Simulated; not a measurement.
**Collinear magnetic orders of Li2CrCl4**

Aim: find out whether Li2CrCl4 carries moments, and which collinear order costs least.

Method: LDA; plane-wave spin-polarised DFT, collinear, default PAW files, self-consistent single point.

### Step 1. Set-up

It takes space group C2/m (No. 12, monoclinic). The conventional cell has a = 7.487 Å, b = 10.154 Å, c = 3.798 Å, α = 90.00°, β = 95.47°, γ = 90.00°. Li has 6 Cl at 2.54 to 2.79 Å nearest. Nearest to Cr lie 6 Cl at 2.40 to 2.85 Å. Cl has 2 Cr at 2.40 to 2.85 Å and 2 Li at 2.54 Å nearest. Cl has 1 Cr at 2.40 Å and 4 Li at 2.54 to 2.79 Å nearest. Farther neighbours and most contacts between anions are not listed.

### Step 2. Start 1: ferro +

The first start has every moment pointing the same way.

Input file input.yaml:

```yaml
crystal:
  lattice:
    - [3.743567, -5.077206, 0.0]
    - [3.743567, 5.077206, 0.0]
    - [-0.362339, 0.0, 3.780443]
  atoms:
    - { symbol: Li, position: [0.0, 0.5, 0.5] }
    - { symbol: Li, position: [0.5, 0.0, 0.5] }
    - { symbol: Cr, position: [0.0, 0.0, 0.0], spin: 3.0 }
    - { symbol: Cl, position: [0.241772, 0.241772, 0.464263] }
    - { symbol: Cl, position: [0.236769, 0.763231, 0.0] }
    - { symbol: Cl, position: [0.758228, 0.758228, 0.535737] }
    - { symbol: Cl, position: [0.763231, 0.236769, 0.0] }
magnetization:
  spin_polarized: true
kpoints:
  mp_grid: { grid: [6, 6, 8] }
hamiltonian:
  xc: lda
scf:
  occupations: { method: fermi_dirac, width: 0.02 }
  lower_state_search: "off"
checkpoint:
  write: ground.run
  compress: false
  write_wavefunctions: false
  write_every: 100000
```

Command:

```sh
dft run input.yaml --threads 4 --pin off --max-ram 8192MiB --backend cpu --events-out ev --progress --plain --runs-dir out
```

Numbers of over 12 decimals in the logs are rounded to 6 here.

The log of the run:

```text
Engine: dft, aarch64-unknown-linux-gnu
Pseudopotentials: kind: paw
Pseudopotential: Li, paw, valence charge 3, recommended cutoff 420 eV (normal), Li.paw
Pseudopotential: Cr, paw, valence charge 14, recommended cutoff 420 eV (normal), Cr.paw
Pseudopotential: Cl, paw, valence charge 7, recommended cutoff 420 eV (normal), Cl.paw
Functional definition: SPW92
  exchange = slater_x
  correlation = pw_c
Crystal: 7 atoms, lattice volume = 143.709 Å³
Basis set: ecut = 420 eV, 2801 PW (Γ)
Bands: 33, of which v1, the nominal top of the filled ones, is band 24 counted from 1 (23 counted from 0)
Symmetry: 4 space group operations
Space group: C2/m (ITA 12), of the structure as read, at distance tolerance 5.2e-5 Å
Magnetic group: BNS 12.58 (UNI 65), of the structure as read, at distance tolerance 5.2e-5 Å
k-points: 89 of 288
Non-local potential: Li, projectors of the file, l = 0: 3, l = 1: 2, l = 2: 1
Non-local potential: Cr, projectors of the file, l = 0: 3, l = 1: 2, l = 2: 3, l = 3: 1
Non-local potential: Cl, projectors of the file, l = 0: 2, l = 1: 2, l = 2: 2
PAW form: soft (Blöchl's): semilocal exchange-correlation on the pseudo side does not see the compensation charge
PAW frozen core: Cr, regenerated for the run's functional, and the local potential with it (the file was generated under x = pbe(κ = 0.804, μ = 0.219515), c = pbe(β = 0.066725))
PAW frozen core: Cl, regenerated for the run's functional, and the local potential with it (the file was generated under x = pbe(κ = 0.804, μ = 0.219515), c = pbe(β = 0.066725))
PAW one-centre angular grid: Li, 110 points (default); XC on 64 Gauss nodes
PAW one-centre angular grid: Cr, 590 points (default); XC on 64 Gauss nodes
PAW one-centre angular grid: Cl, 110 points (default); XC on 64 Gauss nodes
Initial density: superposition of atomic densities (chi_scale 0.1, normalization cell, long waves kept (reshape's long-wave potential 0.18 eV rms))
Starting moments: Σ|m| = 3 μB on 1 of 7 sites
Initial wavefunctions: pseudopotential atomic-orbital guess
Functional: x = slater, c = lda
SCF iter   1: F=—  HF=-7918.072641 eV  |F-HF|=—  |Δ(HF+E_count)|=         —  Δρ=1.12e-1 (↑8.65e-2 ↓1.12e-1)  dr2=9.29e1  dr2_m=3.41e-1  M=2.100 μB ∫|m|=2.388 μB  β_m=0.30  ethr=3.10e-3  ⟨swp⟩=7.3  Hψ=26496  notcnv=0
preconditioner: auto → Kerker (q_TF=auto, 2.273 Å⁻¹)  [metal: Δε(μ)=0.002 eV  Ē_g=9.759 eV  σ=0.020 eV  W_gap=0.03  n_scr=32 (ndim 8)  ℏωp=18.6 eV  f_vac=0.019  D(μ)=8.06/eV (n_scr^D=72)]
spin=Collinear: Kerker preconditioning applied to the charge; magnetization (m = ρ↑ − ρ↓) channel mixes plain (no charge-response kernel on spin).
SCF iter   2: F=—  HF=-7912.752262 eV  |F-HF|=—  |Δ(HF+E_count)|=    5.32e0  Δρ=4.66e-2 (↑2.67e-2 ↓4.66e-2)  dr2=3.99e0  dr2_m=7.77e-1  M=4.000 μB ∫|m|=4.062 μB  β_m=0.30  ethr=3.10e-3  ⟨swp⟩=4.0  Hψ=14694  notcnv=0  defer=414
Mixer restart at iter 2: flushing history
preconditioner: auto → Resta (q_TF=auto, 2.273 Å⁻¹)  ε∞=4.0  [insulator: Δε(μ)=0.245 eV  Ē_g=10.816 eV  σ=0.020 eV  W_gap=1.00  n_scr=32 (ndim 8)  ℏωp=18.6 eV  f_vac=0.012  D(μ)=0.00/eV (n_scr^D=0)  ε∞_Penn≈4.0]
spin=Collinear: Resta preconditioning applied to the charge; magnetization (m = ρ↑ − ρ↓) channel mixes plain (no charge-response kernel on spin).
spin-set hold released at iteration 2 (the charge has settled, or the pull on large starting moments outlasts its swing): the magnetisation degrees of freedom join the quasi-Newton model from the next iteration; the mixer history was flushed
SCF iter   3: F=—  HF=-7911.939771 eV  |F-HF|=—  |Δ(HF+E_count)|=   8.12e-1  Δρ=2.82e-2 (↑2.36e-2 ↓2.82e-2)  dr2=9.69e-1  dr2_m=7.53e-1  M=4.000 μB ∫|m|=4.107 μB  β_m=0.43  ethr=3.10e-3  ⟨swp⟩=3.1  Hψ=12257  notcnv=0  defer=552
SCF iter   4: F=—  HF=-7911.959117 eV  |F-HF|=—  |Δ(HF+E_count)|=   1.93e-2  Δρ=1.46e-2 (↑1.14e-2 ↓1.46e-2)  dr2=1.95e-1  dr2_m=1.91e-1  M=4.000 μB ∫|m|=4.132 μB  β_m=0.60  ethr=2.02e-3  ⟨swp⟩=2.6  Hψ=10770  notcnv=0  defer=613
SCF iter   5: F=—  HF=-7912.017098 eV  |F-HF|=—  |Δ(HF+E_count)|=   5.80e-2  Δρ=1.52e-3 (↑1.20e-3 ↓1.52e-3)  dr2=1.14e-2  dr2_m=9.45e-4  M=4.000 μB ∫|m|=4.164 μB  β_m=0.71  ethr=4.07e-4  ⟨swp⟩=2.7  Hψ=10654  notcnv=0  defer=654
SCF iter   6: F=—  HF=-7912.015317 eV  |F-HF|=—  |Δ(HF+E_count)|=   1.78e-3  Δρ=3.89e-4 (↑3.89e-4 ↓3.73e-4)  dr2=1.94e-3  dr2_m=1.91e-5  M=4.000 μB ∫|m|=4.169 μB  β_m=0.85  ethr=2.37e-5  ⟨swp⟩=2.5  Hψ=8964  notcnv=0  defer=655
SCF iter   7: F=—  HF=-7912.015396 eV  |F-HF|=—  |Δ(HF+E_count)|=   7.85e-5  Δρ=1.64e-4 (↑1.64e-4 ↓1.52e-4)  dr2=2.86e-4  dr2_m=8.06e-7  M=4.000 μB ∫|m|=4.171 μB  β_m=0.93  ethr=4.05e-6  ⟨swp⟩=2.9  Hψ=9247  notcnv=0  defer=655
SCF iter   8: F=—  HF=-7912.015410 eV  |F-HF|=—  |Δ(HF+E_count)|=   1.42e-5  Δρ=6.21e-5 (↑6.21e-5 ↓2.50e-5)  dr2=1.22e-5  dr2_m=7.70e-7  M=4.000 μB ∫|m|=4.170 μB  β_m=0.93  ethr=5.97e-7  ⟨swp⟩=2.6  Hψ=8162  notcnv=0  defer=655
SCF iter   9: F=—  HF=-7912.015413 eV  |F-HF|=—  |Δ(HF+E_count)|=   3.56e-6  Δρ=3.06e-5 (↑3.06e-5 ↓1.00e-5)  dr2=2.49e-6  dr2_m=1.93e-7  M=4.000 μB ∫|m|=4.170 μB  β_m=0.96  ethr=2.55e-8  ⟨swp⟩=2.2  Hψ=8069  notcnv=0  defer=655
SCF iter  10: F=—  HF=-7912.015413 eV  |F-HF|=—  |Δ(HF+E_count)|=   2.76e-9  Δρ=7.88e-6 (↑7.88e-6 ↓2.28e-6)  dr2=1.23e-7  dr2_m=1.34e-8  M=4.000 μB ∫|m|=4.170 μB  β_m=0.95  ethr=5.20e-9  ⟨swp⟩=2.4  Hψ=9101  notcnv=0  defer=655
SCF iter  11: F=-7912.015413 eV  HF=-7912.015413 eV  |F-HF|=1.45e-8  |Δ(HF+E_count)|=   9.61e-9  Δρ=3.37e-6 (↑3.37e-6 ↓9.31e-7)  dr2=2.04e-8  dr2_m=2.49e-9  M=4.000 μB ∫|m|=4.170 μB  ethr=2.08e-10  ⟨swp⟩=2.0  Hψ=10856  notcnv=0
SCF 1 converged in 11 iterations: F = -7912.015413 eV  dr2 = 2.04e-8
  greatest PAW one-centre occupation: 1.000 electrons in one spin orbital (limit 2), on the Cr atom at site 2 (counted from 0), in its partial waves of l = 0
SCF converged after 11 iterations
Magnetization: 4.0000 μB (26.0000 up, 22.0000 down)
Absolute magnetization: 4.1683 μB (∫|ρ↑−ρ↓|, with the PAW one-centre terms)
Spin contamination: 0.0256 ħ² per cell (⟨S²⟩ above its minimum at these occupations)
Per-site moments (μB) at R_I (Å): [(0.00282395, 1.047552), (0.00282395, 1.047552), (3.354902, 0.991415), (0.022267, 0.991415), (-0.00347041, 0.991753), (0.022267, 0.991415), (-0.00347041, 0.991753)]
Free energy (F): -7912.015413 eV
Harris-Foulkes:  -7912.015413 eV  (|F-HF|=1.45e-8)
Internal energy: -7912.015404 eV  (E = F + TS)
E sigma→0 (E₀):  -7912.015409 eV
Entropy (-TS):   -0.000009 eV (-0.001 meV/atom)
Fermi energy:    4.890257 eV
--- Per-component energies (eV) ---
  E_band       = -589.827398
  E_kinetic    = 1026.663565
  E_local      = -3866.565543  (includes V_loc(G=0)·N_el)
  E_nonlocal   = 144.512878
  E_hartree    = 1526.869728
  E_xc         = -579.603148
  E_vxc        = -686.281039  (∫ρ·V_xc dr)
  E_paw        = -3683.505457  (= ΣΔE_a)
  E_vpaw       = -261.889788  (= ΣTr[D̂ρ^β])
  E_aug_tail   = 0.000762  (compensation charges beyond the density's cutoff)
  E_ewald      = -2481.515280
  E_core_change = 1.127092  (= ΣΔE_core)
  E_smearing   = -0.000009  (= −TS)
  E_closure    = -0.000000  (closes the sum)
  Σ components = -7912.015413   (vs F -7912.015413, Δ=0.00e0)
```

It took 16 s on 4 threads of Arm Neoverse V1, shared host; peak memory 0.83 GiB.

Site moment by atom:

| atom | site moment (μB) |
| --- | --- |
| Li1 | 0.00 |
| Li2 | 0.00 |
| Cr3 | 3.35 |
| Cl4 | 0.02 |
| Cl5 | 0.00 |
| Cl6 | 0.02 |
| Cl7 | 0.00 |

The run ends ferromagnetic, with moments up to 3.35 μB.

### Step 3. Order 2, typed as antiferro q=(1/2,1/2,1/2) +−

Wavevectors q are in fractions of the reciprocal vectors of the first cell as typed.

Opposed moments come next.

The cell is doubled to 14 atoms to hold this order.

input.yaml, the sections that differ from step 2:

```yaml
crystal:
  lattice:
    - [7.487134, -10.154412, 0.0]
    - [7.487134, 0.0, 0.0]
    - [3.381228, -5.077206, 3.780443]
  atoms:
    - { symbol: Li, position: [0.5, 0.5, 0.5] }
    - { symbol: Li, position: [0.0, 0.5, 0.5] }
    - { symbol: Li, position: [0.0, 0.0, 0.5] }
    - { symbol: Li, position: [0.5, 0.0, 0.5] }
    - { symbol: Cr, position: [0.0, 0.0, 0.0], spin: 3.0 }
    - { symbol: Cr, position: [0.5, 0.0, 0.0], spin: -3.0 }
    - { symbol: Cl, position: [0.7678685, 0.241772, 0.464263] }
    - { symbol: Cl, position: [0.2678685, 0.241772, 0.464263] }
    - { symbol: Cl, position: [0.736769, 0.763231, 0.0] }
    - { symbol: Cl, position: [0.236769, 0.763231, 0.0] }
    - { symbol: Cl, position: [0.7321315, 0.758228, 0.535737] }
    - { symbol: Cl, position: [0.2321315, 0.758228, 0.535737] }
    - { symbol: Cl, position: [0.263231, 0.236769, 0.0] }
    - { symbol: Cl, position: [0.763231, 0.236769, 0.0] }
kpoints:
  mp_grid: { grid: [5, 5, 10] }
# magnetization, hamiltonian, scf, checkpoint: as in step 2
```

The log of the run:

```text
[...]
Crystal: 14 atoms, lattice volume = 287.417 Å³
Basis set: ecut = 420 eV, 5585 PW (Γ)
Bands: 65, of which v1, the nominal top of the filled ones, is band 48 counted from 1 (47 counted from 0)
Symmetry: 4 space group operations
[...]
k-points: 78 of 250
[...]
Starting moments: Σ|m| = 6 μB on 2 of 14 sites
Starting magnetic order: antiferromagnet; a translation exchanges its spin sublattices: spin-degenerate at every k-point
[...]
SCF iter   1: F=—  HF=-15836.347129 eV  |F-HF|=—  |Δ(HF+E_count)|=         —  Δρ=9.57e-2 (↑9.57e-2 ↓9.57e-2)  dr2=1.73e2  dr2_m=2.77e-1  M=0.000 μB ∫|m|=5.227 μB  β_m=0.30  ethr=3.10e-3  ⟨swp⟩=6.8  Hψ=20541  notcnv=0  defer=164
[...]
SCF iter  12: F=-15824.068608 eV  HF=-15824.068608 eV  |F-HF|=1.99e-9  |Δ(HF+E_count)|=   2.59e-8  Δρ=6.90e-7 (↑6.90e-7 ↓6.90e-7)  dr2=6.02e-9  dr2_m=3.02e-10  M=0.000 μB ∫|m|=8.182 μB  ethr=1.04e-10  ⟨swp⟩=2.6  Hψ=9185  notcnv=0
SCF 1 converged in 12 iterations: F = -15824.068608 eV  dr2 = 6.02e-9
[...]
SCF converged after 12 iterations
Magnetization: 0.0000 μB (48.0000 up, 48.0000 down)
Absolute magnetization: 8.1789 μB (∫|ρ↑−ρ↓|, with the PAW one-centre terms)
[...]
Per-site moments (μB) at R_I (Å): [(0.00184997, 1.047552), (-0.00184997, 1.047552), (0.00184997, 1.047552), (-0.00184997, 1.047552), (3.335062, 0.991415), (-3.335062, 0.991415), (-0.029540, 0.991415), (0.029540, 0.991415), (0.0036133, 0.991753), (-0.0036133, 0.991753), (0.029540, 0.991415), (-0.029540, 0.991415), (0.0036133, 0.991753), (-0.0036133, 0.991753)]
Free energy (F): -15824.068608 eV
[...]
Internal energy: -15824.068607 eV  (E = F + TS)
E sigma→0 (E₀):  -15824.068607 eV
Entropy (-TS):   -0.000000 eV (-0.000 meV/atom)
Fermi energy:    4.810826 eV
[...]
```

Wall time 33 s (4 threads); peak memory 1.9 GiB; 2.2 min of CPU time.

Site moment by atom:

| atom | site moment (μB) |
| --- | --- |
| Li1 | 0.00 |
| Li2 | 0.00 |
| Li3 | 0.00 |
| Li4 | 0.00 |
| Cr5 | 3.34 |
| Cr6 | -3.34 |
| Cl7 | -0.03 |
| Cl8 | 0.03 |
| Cl9 | 0.00 |
| Cl10 | 0.00 |
| Cl11 | 0.03 |
| Cl12 | -0.03 |
| Cl13 | 0.00 |
| Cl14 | 0.00 |

The run ends antiferromagnetic, with moments up to 3.34 μB, 2.70 meV an atom below the first run in free energy.

### Step 4. Order 3, typed as antiferro q=(0,1/2,0) +−

The density is converged from the given moments; the state reached depends on that start.

The cell is doubled to 14 atoms to hold this order.

This run holds the same structure in another cell (a 12.616 → 6.308 Å, b 7.487 → 12.616 Å, c 7.177 → 3.798 Å, α 61.9 → 93.2°, β 31.9 → 93.2°, γ 53.6 → 107.2°).

Input file input.yaml:

```yaml
crystal:
  lattice:
    - [3.743567, -5.077206, 0.0]
    - [7.487134, 10.154412, 0.0]
    - [-0.362339, 0.0, 3.780443]
  atoms:
    - { symbol: Li, position: [0.0, 0.25, 0.5] }
    - { symbol: Li, position: [0.0, 0.75, 0.5] }
    - { symbol: Li, position: [0.5, 0.0, 0.5] }
    - { symbol: Li, position: [0.5, 0.5, 0.5] }
    - { symbol: Cr, position: [0.0, 0.0, 0.0], spin: 3.0 }
    - { symbol: Cr, position: [0.0, 0.5, 0.0], spin: -3.0 }
    - { symbol: Cl, position: [0.241772, 0.120886, 0.464263] }
    - { symbol: Cl, position: [0.241772, 0.620886, 0.464263] }
    - { symbol: Cl, position: [0.236769, 0.3816155, 0.0] }
    - { symbol: Cl, position: [0.236769, 0.8816155, 0.0] }
    - { symbol: Cl, position: [0.758228, 0.379114, 0.535737] }
    - { symbol: Cl, position: [0.758228, 0.879114, 0.535737] }
    - { symbol: Cl, position: [0.763231, 0.1183845, 0.0] }
    - { symbol: Cl, position: [0.763231, 0.6183845, 0.0] }
magnetization:
  spin_polarized: true
kpoints:
  mp_grid: { grid: [6, 3, 8] }
hamiltonian:
  xc: lda
scf:
  occupations: { method: fermi_dirac, width: 0.02 }
  lower_state_search: "off"
checkpoint:
  write: ground.run
  compress: false
  write_wavefunctions: false
  write_every: 100000
```

The log of the run:

```text
[...]
Crystal: 14 atoms, lattice volume = 287.417 Å³
Basis set: ecut = 420 eV, 5599 PW (Γ)
Bands: 65, of which v1, the nominal top of the filled ones, is band 48 counted from 1 (47 counted from 0)
Symmetry: 2 space group operations
[...]
k-points: 74 of 144
[...]
Starting moments: Σ|m| = 6 μB on 2 of 14 sites
[...]
Free energy (F): -15824.027606 eV
[...]
Internal energy: -15824.027604 eV  (E = F + TS)
E sigma→0 (E₀):  -15824.027605 eV
Entropy (-TS):   -0.000002 eV (-0.000 meV/atom)
Fermi energy:    4.920015 eV
[...]
[key lines of the parts left out:]
SCF converged after 11 iterations
Magnetization: 0.0000 μB (48.0000 up, 48.0000 down)
```

The job ended after 27 s (4 threads; peak memory 1.8 GiB).

Site moment by atom:

| atom | site moment (μB) |
| --- | --- |
| Li1 | 0.00 |
| Li2 | 0.00 |
| Li3 | 0.00 |
| Li4 | 0.00 |
| Cr5 | 3.35 |
| Cr6 | -3.35 |
| Cl7 | 0.02 |
| Cl8 | -0.02 |
| Cl9 | 0.00 |
| Cl10 | 0.00 |
| Cl11 | -0.02 |
| Cl12 | 0.02 |
| Cl13 | 0.00 |
| Cl14 | 0.00 |

The run ends antiferromagnetic, with moments up to 3.35 μB, 0.230 meV an atom above the first run in free energy.

[end of part 1 of 2]

[Logs and program files are shortened in this print: banners, set-up blocks, solver, clock and traceback lines can be left out without a mark of their own.]

[Logs are printed without paths, hosts, clocks, repeated set-up lines and the standing remarks that a program may print on its own settings, such as how far it seeks lower states.]

[Hosts, paths, dates, database ids (printed as entryN), source tags and the programs' standing remarks are cut or masked in the printed files.]

[Where a cell is said to come from a database of computed structures, the database is the Materials Project.]
